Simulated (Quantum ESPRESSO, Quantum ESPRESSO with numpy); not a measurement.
## Na2S: |S| of electrons against n = N_ionised, fitted and tested on a withheld row

The database entry behind the starting cell differs from later determinations by our own check (about 0.15 % long), so it need not match the best structure at ambient conditions.

System: Na2S, 2 Na and 1 S in the cell, space group Fm-3m. Cell as run: a = 4.629, b = 4.629, c = 4.629 Å, angles 60.0, 60.0, 60.0°, 3 atoms. From the study “What limits the mobility in Na2S”.

Method: DFT PBEsol, scalar-relativistic, plane waves, PseudoDojo norm-conserving pseudopotentials (Quantum ESPRESSO 7.5). Settings shared by all rows: cutoff 88 Ry, fixed occupations. The continuum model cannot tell whether a carrier traps itself on a few atoms, as holes do in many halides and oxides. Two models stand side by side: the polaron model dresses the carrier and counts polar modes alone, while the relaxation-time model keeps the bare mass and adds acoustic and impurity scattering, so their mobilities need not agree. Hellwarth's formula also reads low where kT is well under the phonon energy, by about 3kT/2ħω. These are closed-form models on parabolic, isotropic bands, good for trends.

Parabolic valleys; elastic rates added, polar scattering with in-scattering (Rode's ladder).

Results; the value marked ? is withheld:

| n = N_ionised (cm⁻³) | \|S\| of electrons (μV/K) |
| --- | --- |
| 1.000e15 | 891 |
| 1.000e16 | ? |
| 1.000e17 | 502 |
| 1.000e18 | 320 |
| 1.000e19 | 155 |
| 1.000e20 | 47 |

Q: Fit the rows given and predict the |S| of electrons at n = N_ionised = 1.000e16 cm⁻³.

**Law.** For a non-degenerate semiconductor the Seebeck coefficient moves by (k/e) ln 10 = 198 μV/K for each decade of carriers, a straight line in log10 n. Only rows with |S| over 200 μV/K (a picked bound, near the onset of degeneracy) and past any maximum of |S| are used. In symbols, S = c0 + c1 log10 n, with |S| of electrons in μV/K.

**Fit.** Least squares on 3 rows: the means are 16.6667 for log10 n and 571 for the value; the sums about the means are Sxx = 4.66667 and Sxy = -891. So c1 = Sxy/Sxx = -190.93 and c0 = 571 − c1 × 16.6667 = 3753.14.

| n = N_ionised (cm⁻³) | log10 n | computed | fit | computed − fit |
| --- | --- | --- | --- | --- |
| 1.000e15 | 15 | 891 | 889.2 | 1.8 |
| 1.000e17 | 17 | 502 | 507.3 | -5.3 |
| 1.000e18 | 18 | 320 | 316.4 | 3.6 |

The slope is -191 μV/K a decade, 96 % of the non-degenerate 198.

**Prediction.** At n = N_ionised = 1.000e16 cm⁻³, log10 n = 16, so the law predicts 698.3 μV/K. The computed value is 694 μV/K, 4.3 below the prediction (0.6 % of it). The row lies between fitted rows, so this is an interpolation.

Wall times in the study that this comes from, which may hold more runs than are used here (PBEsol, Na2S, 3 atoms, cutoff 88 Ry), on shared hosts:

| program | run | k-mesh | dense mesh | hardware | runs | wall time |
| --- | --- | --- | --- | --- | --- | --- |
| Quantum ESPRESSO's pw.x | SCF | 6×6×6 | – | 4 MPI ranks of Intel Xeon Platinum 8559C (Emerald Rapids) | 5 | 6.6 to 16 s each |
| Quantum ESPRESSO's pw.x | SCF | 8×8×8 | – | 4 MPI ranks of Intel Xeon Platinum 8559C (Emerald Rapids) | 1 | 20 s |
| Quantum ESPRESSO's pw.x | states at fixed density | 16×16×16 | 16×16×16 | 4 MPI ranks of Intel Xeon Platinum 8559C (Emerald Rapids) | 1 | 45 s |
| Quantum ESPRESSO's pw.x | bands at fixed density | – | – | 4 MPI ranks of Intel Xeon Platinum 8559C (Emerald Rapids) | 7 | 1.9 to 23 s each |
| Quantum ESPRESSO's pw.x | relaxation of atoms | 6×6×6 | – | 4 MPI ranks of Intel Xeon Platinum 8559C (Emerald Rapids) | 2 | 69 to 86 s each |
| Quantum ESPRESSO's ph.x | phonons by linear response | 8×8×8 | – | 4 MPI ranks of Intel Xeon Platinum 8559C (Emerald Rapids) | 1 | 6 min |
| Quantum ESPRESSO's dynmat.x | zone-centre modes, IR and Raman | 8×8×8 | – | 1 thread of Intel Xeon Platinum 8559C (Emerald Rapids) | 2 | 0.57 to 0.58 s each |

Each time is that of one step. Some steps read the files of earlier runs, which need not all be listed here.

[Hosts, paths, dates, database ids (printed as entryN), source tags and the programs' standing remarks are cut or masked in the printed files.]
